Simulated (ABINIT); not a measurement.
# How the form of the self-energy moves the gap of BAs (F-43m), part 2 of 3

How much does the gap of BAs (F-43m) depend on the approximation to the self-energy?

ABINIT 10.8.3.22 (patched build); LDA and many-body steps on it, plane waves. Known limits of the many-body steps: not at the basis limit; exchange with frozen shells missing; no spin-orbit coupling; coarse k mesh.

So far. Step 5 (G0W0, Hybertsen-Louie plasmon pole): Against G0W0 in ABINIT (4×4×4 mesh, 46 bands, screening to 152.4 eV, Godby-Needs plasmon pole), the gap moves by +0.025 eV. Step 6 (G0W0, von der Linden-Horsch plasmon pole): Against G0W0 in ABINIT (4×4×4 mesh, 46 bands, screening to 152.4 eV, Godby-Needs plasmon pole), the gap moves by +0.003 eV.

### 7. G0W0, Engel-Farid plasmon pole

Level of this step: G0W0 on LDA, plane waves, norm-conserving pseudopotentials (ABINIT).

run.abi reads:

```
acell 3*1.0 Angstrom
rprim 
  -0.000000000000 2.388500000000 2.388500000000
  2.388500000000 -0.000000000000 2.388500000000
  2.388500000000 2.388500000000 -0.000000000000
ntypat 2
znucl 5 33
natom 2
typat 1 2
xred 
  0.000000000000 0.000000000000 0.000000000000
  0.250000000000 0.250000000000 0.250000000000
pp_dirpath "pseudos"
pseudos "B.upf, As.upf"
ecut 34
ngkpt 4 4 4
nshiftk 1
shiftk 0 0 0
kptopt 1
chksymbreak 0
istwfk *1
occopt 1
irdwfk 1
optdriver 4
nband 46
gwcalctyp 0
ecutsigx 34
symsigma 1
nkptgw 2
kptgw 
  0.0000000000 0.0000000000 0.0000000000
  0.5000000000 0.5000000000 0.0000000000
bdgw 
  7 12
  8 11
ecuteps 5.6
irdscr 1
ppmodel 4
indata_prefix "in"
outdata_prefix "out"
tmpdata_prefix "tmp"
```

Command:

```sh
$ abinit run.abi > log
```

The program printed:

```text
.Version 10.8.3.22 of ABINIT. v10.8.2 released Aug 2026.

 Symmetries : space group F-4 3 m (#216); Bravais cF (face-center cubic)
[... echo of the input left out ...]
== DATASET  1 ==================================================================
-   mpi_nproc: 1, omp_nthreads: -1 (-1 if OMP is not activated)

--- !DatasetInfo
iteration_state: {dtset: 1, }
dimensions: {natom: 2, nkpt: 8, mband: 46, nsppol: 1, nspinor: 1, nspden: 1, mpw: 1807, }
cutoff_energies: {ecut:  34.0, pawecutdg:  -1.0, }
[...]
Band     E0 <VxcDFT>   SigX SigC(E0)      Z dSigC/dE  Sig(E)    E-E0       E
[...]
10   7.792 -11.361  -6.620  -4.214   0.830  -0.204 -10.923   0.437   8.229
       11   7.889 -11.104  -6.492  -4.155   0.827  -0.209 -10.726   0.378   8.267

== END DATASET(S) ==============================================================
================================================================================

 -outvars: echo values of variables after computation  --------
           etotal      0.0000000000E+00
            nband          46
             nkpt           8
          spgroup         216
 [... the other variables as echoed above ...]

 Calculation completed.
```

Run time: 2.9 s. Hardware: 1 MPI rank of Arm Neoverse V2, shared host; peak memory 0.15 GiB.

This step gave:

```
G0W0 gap on the points computed              : 2.285 eV
starting gap on the mesh                     : 1.352 eV
k of the valence top                         : 0, 0, 0
k of the conduction bottom                   : 0.5, 0.5, 0
least direct G0W0 gap on the computed points : 4.165 eV
```

Against G0W0 in ABINIT (4×4×4 mesh, 46 bands, screening to 152.4 eV, Godby-Needs plasmon pole), the gap moves by −0.002 eV.

### 8. One-shot SEX

This step: one-shot SEX on LDA, plane waves, norm-conserving pseudopotentials.

Changes to run.abi since step 7:

```diff
@@ -25,3 +25,3 @@
 nband 46
-gwcalctyp 0
+gwcalctyp 6
 ecutsigx 34
@@ -37,3 +37,2 @@
 irdscr 1
-ppmodel 4
 indata_prefix "in"
```

Command:

```sh
$ abinit run.abi > log
```

The program printed:

```text
.Version 10.8.3.22 of ABINIT. v10.8.2 released Aug 2026.

 Symmetries : space group F-4 3 m (#216); Bravais cF (face-center cubic)
[... echo of the input left out ...]
== DATASET  1 ==================================================================
-   mpi_nproc: 1, omp_nthreads: -1 (-1 if OMP is not activated)

--- !DatasetInfo
iteration_state: {dtset: 1, }
dimensions: {natom: 2, nkpt: 8, mband: 46, nsppol: 1, nspinor: 1, nspden: 1, mpw: 1807, }
cutoff_energies: {ecut:  34.0, pawecutdg:  -1.0, }
[...]
Band     E0 <VxcDFT>   SigX SigC(E0)      Z dSigC/dE  Sig(E)    E-E0       E
[...]
10   7.792 -11.361  -6.620   3.239   1.000   0.000  -3.381   7.980  15.772
       11   7.889 -11.104  -6.492   3.472   1.000   0.000  -3.020   8.083  15.973

== END DATASET(S) ==============================================================
================================================================================

 -outvars: echo values of variables after computation  --------
           etotal      0.0000000000E+00
            nband          46
             nkpt           8
          spgroup         216
 [... the other variables as echoed above ...]

 Calculation completed.
```

Run time: 2 s. Hardware: 1 MPI rank; peak memory 0.14 GiB.

Numbers from this step:

| Item | Value |
| --- | --- |
| quasiparticle gap on the points computed | 1.185 eV |
| starting gap on the mesh | 1.352 eV |
| k of the valence top | 0, 0, 0 |
| k of the conduction bottom | 0.5, 0.5, 0 |
| least direct quasiparticle gap on the computed points | 3.925 eV |

Against G0W0 in ABINIT (4×4×4 mesh, 46 bands, screening to 152.4 eV, Godby-Needs plasmon pole), the gap moves by −1.102 eV.

### 9. One-shot COHSEX

This step: one-shot COHSEX on LDA, plane waves, norm-conserving pseudopotentials.

Changes to run.abi since step 8:

```diff
@@ -25,3 +25,3 @@
 nband 46
-gwcalctyp 6
+gwcalctyp 7
 ecutsigx 34
```

Command:

```sh
$ abinit run.abi > log
```

The program printed:

```text
.Version 10.8.3.22 of ABINIT. v10.8.2 released Aug 2026.

 Symmetries : space group F-4 3 m (#216); Bravais cF (face-center cubic)
[... echo of the input left out ...]
== DATASET  1 ==================================================================
-   mpi_nproc: 1, omp_nthreads: -1 (-1 if OMP is not activated)

--- !DatasetInfo
iteration_state: {dtset: 1, }
dimensions: {natom: 2, nkpt: 8, mband: 46, nsppol: 1, nspinor: 1, nspden: 1, mpw: 1807, }
cutoff_energies: {ecut:  34.0, pawecutdg:  -1.0, }
[...]
Band     E0 <VxcDFT>   SigX SigC(E0)      Z dSigC/dE  Sig(E)    E-E0       E
[...]
10   7.792 -11.361  -6.620  -5.911   1.000   0.000 -12.531  -1.170   6.621
       11   7.889 -11.104  -6.492  -5.772   1.000   0.000 -12.264  -1.160   6.729

== END DATASET(S) ==============================================================
================================================================================

 -outvars: echo values of variables after computation  --------
           etotal      0.0000000000E+00
            nband          46
             nkpt           8
          spgroup         216
 [... the other variables as echoed above ...]

 Calculation completed.
```

Wall time 2 s (1 MPI rank); peak memory 0.14 GiB.

Numbers from this step:

| Property | Result |
| --- | --- |
| quasiparticle gap on the points computed | 2.855 eV |
| starting gap on the mesh | 1.352 eV |
| k of the valence top | 0, 0, 0 |
| k of the conduction bottom | 0.5, 0.5, 0 |
| least direct quasiparticle gap on the computed points | 4.684 eV |

Against G0W0 in ABINIT (4×4×4 mesh, 46 bands, screening to 152.4 eV, Godby-Needs plasmon pole), the gap moves by +0.568 eV.

### 10. One-shot Hartree-Fock

This step: one-shot Hartree-Fock on LDA, plane waves, norm-conserving pseudopotentials.

Changes to run.abi since step 9:

```diff
@@ -24,4 +24,4 @@
 optdriver 4
-nband 46
-gwcalctyp 7
+nband 13
+gwcalctyp 5
 ecutsigx 34
@@ -35,4 +35,4 @@
   8 11
-ecuteps 5.6
-irdscr 1
+ixc_sigma 40
+fftgw 31
 indata_prefix "in"
```

Command:

```sh
$ abinit run.abi > log
```

The program printed:

```text
.Version 10.8.3.22 of ABINIT. v10.8.2 released Aug 2026.

 Symmetries : space group F-4 3 m (#216); Bravais cF (face-center cubic)
[... echo of the input left out ...]
== DATASET  1 ==================================================================
-   mpi_nproc: 1, omp_nthreads: -1 (-1 if OMP is not activated)

--- !DatasetInfo
iteration_state: {dtset: 1, }
dimensions: {natom: 2, nkpt: 8, mband: 13, nsppol: 1, nspinor: 1, nspden: 1, mpw: 1807, }
cutoff_energies: {ecut:  34.0, pawecutdg:  -1.0, }
[...]
Band     E0 <VxcDFT>   SigX SigC(E0)      Z dSigC/dE  Sig(E)    E-E0       E
[...]
10   7.792 -11.361  -6.620   0.000   1.000   0.000  -6.620   4.741  12.533
       11   7.889 -11.104  -6.492   0.000   1.000   0.000  -6.492   4.611  12.501

== END DATASET(S) ==============================================================
================================================================================

 -outvars: echo values of variables after computation  --------
           etotal      0.0000000000E+00
            nband          13
             nkpt           8
          spgroup         216
 [... the other variables as echoed above ...]

 Calculation completed.
```

It took 1.9 s on 1 MPI rank; peak memory 0.13 GiB.

This step gave:

```
quasiparticle gap on the points computed              : 7.963 eV
starting gap on the mesh                              : 1.352 eV
k of the valence top                                  : 0, 0, 0
k of the conduction bottom                            : 0.5, 0.5, 0
least direct quasiparticle gap on the computed points : 9.719 eV
```

Against G0W0 in ABINIT (4×4×4 mesh, 46 bands, screening to 152.4 eV, Godby-Needs plasmon pole), the gap moves by +5.676 eV.

### 11. Screening, 4×4×4 mesh, 46 bands, screening to 152.4 eV

This step: RPA screening on LDA, plane waves, norm-conserving pseudopotentials.

Changes to run.abi since step 10:

```diff
@@ -23,16 +23,14 @@
 irdwfk 1
-optdriver 4
-nband 13
-gwcalctyp 5
-ecutsigx 34
-symsigma 1
-nkptgw 2
-kptgw 
-  0.0000000000 0.0000000000 0.0000000000
-  0.5000000000 0.5000000000 0.0000000000
-bdgw 
-  7 12
-  8 11
-ixc_sigma 40
-fftgw 31
+optdriver 3
+nband 46
+ecuteps 5.6
+inclvkb 2
+awtr 1
+symchi 1
+gwcalctyp 2
+nfreqre 16
+freqremax 40 eV
+nfreqim 8
+spmeth 1
+nomegasf 120
 indata_prefix "in"
```

Command:

```sh
$ abinit run.abi > log
```

The program printed:

```text
.Version 10.8.3.22 of ABINIT. v10.8.2 released Aug 2026.

 Symmetries : space group F-4 3 m (#216); Bravais cF (face-center cubic)
[... echo of the input left out ...]
== DATASET  1 ==================================================================
-   mpi_nproc: 1, omp_nthreads: -1 (-1 if OMP is not activated)

--- !DatasetInfo
iteration_state: {dtset: 1, }
dimensions: {natom: 2, nkpt: 8, mband: 46, nsppol: 1, nspinor: 1, nspden: 1, mpw: 1807, }
cutoff_energies: {ecut:  34.0, pawecutdg:  -1.0, }
electrons: {nelect:   1.80000000E+01, charge:   0.00000000E+00, occopt:   1.00000000E+00, tsmear:   1.00000000E-02, }

 SCREENING: Calculation of the susceptibility and dielectric matrices

 Based on a program developped by R.W. Godby, V. Olevano, G. Onida, and L. Reining.
 Incorporated in ABINIT by V. Olevano, G.-M. Rignanese, and M. Torrent.
.Using double precision arithmetic ; gwpc =  8

[... cell and pseudopotentials left out ...]
--------------------------------------------------------------------------------

 ==== K-mesh for the wavefunctions ====
 Number of points in the irreducible wedge :     8
[... list of points left out ...]
 Together with 24 symmetry operations and time-reversal symmetry
 yields    64 points in the full Brillouin Zone.

 ==== Q-mesh for the screening function ====
 Number of points in the irreducible wedge :     8
[... list of points left out ...]
 Together with 24 symmetry operations and time-reversal symmetry
 yields    64 points in the full Brillouin Zone.

 setmesh: FFT mesh size selected  =    24x   24x   24
          total number of points  =        13824

 vcoul_init : cutoff-mode = AUXILIARY_FUNCTION
 q-points for optical limit:   1
     1)      0.000010    0.000020    0.000030

- screening: taking advantage of time-reversal symmetry
- Maximum band index for partially occupied states nbvw = 9
- Remaining bands to be divided among processors   nbcw = 37
- Number of bands treated by each node ~37

 Number of electrons calculated from density =   18.0000; Expected =   18.0000
 average of density, n =  0.097875
 r_s =    1.3461
 omega_plasma =   30.1780 [eV]

 calculating chi0 at frequencies [eV] :
  1    0.000000E+00    0.000000E+00
  2    2.666667E+00    0.000000E+00
  3    5.333333E+00    0.000000E+00
[...]
23    0.000000E+00    7.685815E+01
 24    0.000000E+00    1.082171E+02

--------------------------------------------------------------------------------
  q-point number  1        q = ( 0.000000, 0.000000, 0.000000) [r.l.u.]
--------------------------------------------------------------------------------
[... chi0 elements left out ...]
  [... further frequencies ...]

 No. of calculated frequencies >  15, stop printing
 For q-point:  0.000010 0.000020 0.000030
  dielectric constant =  14.2178
  dielectric constant without local fields =  15.5949

  Average fulfillment of the sum rule on Im[epsilon] for q-point    1 :     47.20  [%]
[... wings left out ...]
  q-point number  2        q = ( 0.250000, 0.000000, 0.000000) [r.l.u.]
--------------------------------------------------------------------------------
[... chi0 elements left out ...]
  [... further frequencies ...]

 No. of calculated frequencies >  15, stop printing
  Average fulfillment of the sum rule on Im[epsilon] for q-point    2 :     60.28  [%]

 [... 6 further q-points ...]
```

The job ended after 16 s (1 MPI rank; peak memory 0.18 GiB).

This step gave:

```yaml
eps_infinity_with_local_fields_on_this_mesh_along_the_program_s_q_direction: 14.22
the_same_without_local_fields: 15.59
plasma_frequency: 30.18 eV
plane_waves_in_the_screening_matrix: 113
```

### 12. G0W0, contour deformation

This step: G0W0 on LDA, plane waves, norm-conserving pseudopotentials.

Changes to run.abi since step 11:

```diff
@@ -23,14 +23,16 @@
 irdwfk 1
-optdriver 3
+optdriver 4
 nband 46
+gwcalctyp 2
+ecutsigx 34
+symsigma 1
+nkptgw 2
+kptgw 
+  0.0000000000 0.0000000000 0.0000000000
+  0.5000000000 0.5000000000 0.0000000000
+bdgw 
+  7 12
+  8 11
 ecuteps 5.6
-inclvkb 2
-awtr 1
-symchi 1
-gwcalctyp 2
-nfreqre 16
-freqremax 40 eV
-nfreqim 8
-spmeth 1
-nomegasf 120
+irdscr 1
 indata_prefix "in"
```

Command:

```sh
$ abinit run.abi > log
```

The program printed:

```text
.Version 10.8.3.22 of ABINIT. v10.8.2 released Aug 2026.

 Symmetries : space group F-4 3 m (#216); Bravais cF (face-center cubic)
[... echo of the input left out ...]
== DATASET  1 ==================================================================
-   mpi_nproc: 1, omp_nthreads: -1 (-1 if OMP is not activated)

--- !DatasetInfo
iteration_state: {dtset: 1, }
dimensions: {natom: 2, nkpt: 8, mband: 46, nsppol: 1, nspinor: 1, nspden: 1, mpw: 1807, }
cutoff_energies: {ecut:  34.0, pawecutdg:  -1.0, }
[...]
Band     E0 <VxcDFT>   SigX SigC(E0)      Z dSigC/dE  Sig(E)    E-E0       E
[...]
11   7.889 -11.104  -6.492  -3.943   0.803  -0.245 -10.567   0.537   8.427
       11   0.000   0.000   0.000   0.000   0.000   0.000   0.000   0.000   0.000

== END DATASET(S) ==============================================================
================================================================================

 -outvars: echo values of variables after computation  --------
           etotal      0.0000000000E+00
            nband          46
             nkpt           8
          spgroup         216
 [... the other variables as echoed above ...]

 Calculation completed.
```

Run time: 3.5 s. Hardware: 1 MPI rank; peak memory 0.19 GiB.

Numbers from this step:

| Quantity | Value |
| --- | --- |
| G0W0 gap on the points computed | 2.271 eV |
| starting gap on the mesh | 1.352 eV |
| k of the valence top | 0, 0, 0 |
| k of the conduction bottom | 0.5, 0.5, 0 |
| least direct G0W0 gap on the computed points | 4.095 eV |

Against G0W0 in ABINIT (4×4×4 mesh, 46 bands, screening to 152.4 eV, Godby-Needs plasmon pole), the gap moves by −0.016 eV.

(Part 2 of 3 ends here.)

[Paths, hosts, dates, memory and timing lines, banners, echoed tables and standing remarks are left out of the program output.]

[Logs are printed without paths, hosts, clocks, repeated set-up lines and the standing remarks that a program may print on its own settings, such as how far it seeks lower states.]

[Runs of the session that timed out or met a known fault of the program may be left out.]

[Hosts, paths, dates, database ids (printed as entryN), source tags and the programs' standing remarks are cut or masked in the printed files.]

[G0W0 gaps are taken among the corrected bands and points alone; a level outside them can change the order at an edge.]

[Where the unnamed code stands beside ABINIT at settings called matched, ABINIT's density can come from a denser mesh and the files from another edition; pairs whose starting gaps differed by over 0.03 eV were left out, so agreement reads better than it is.]
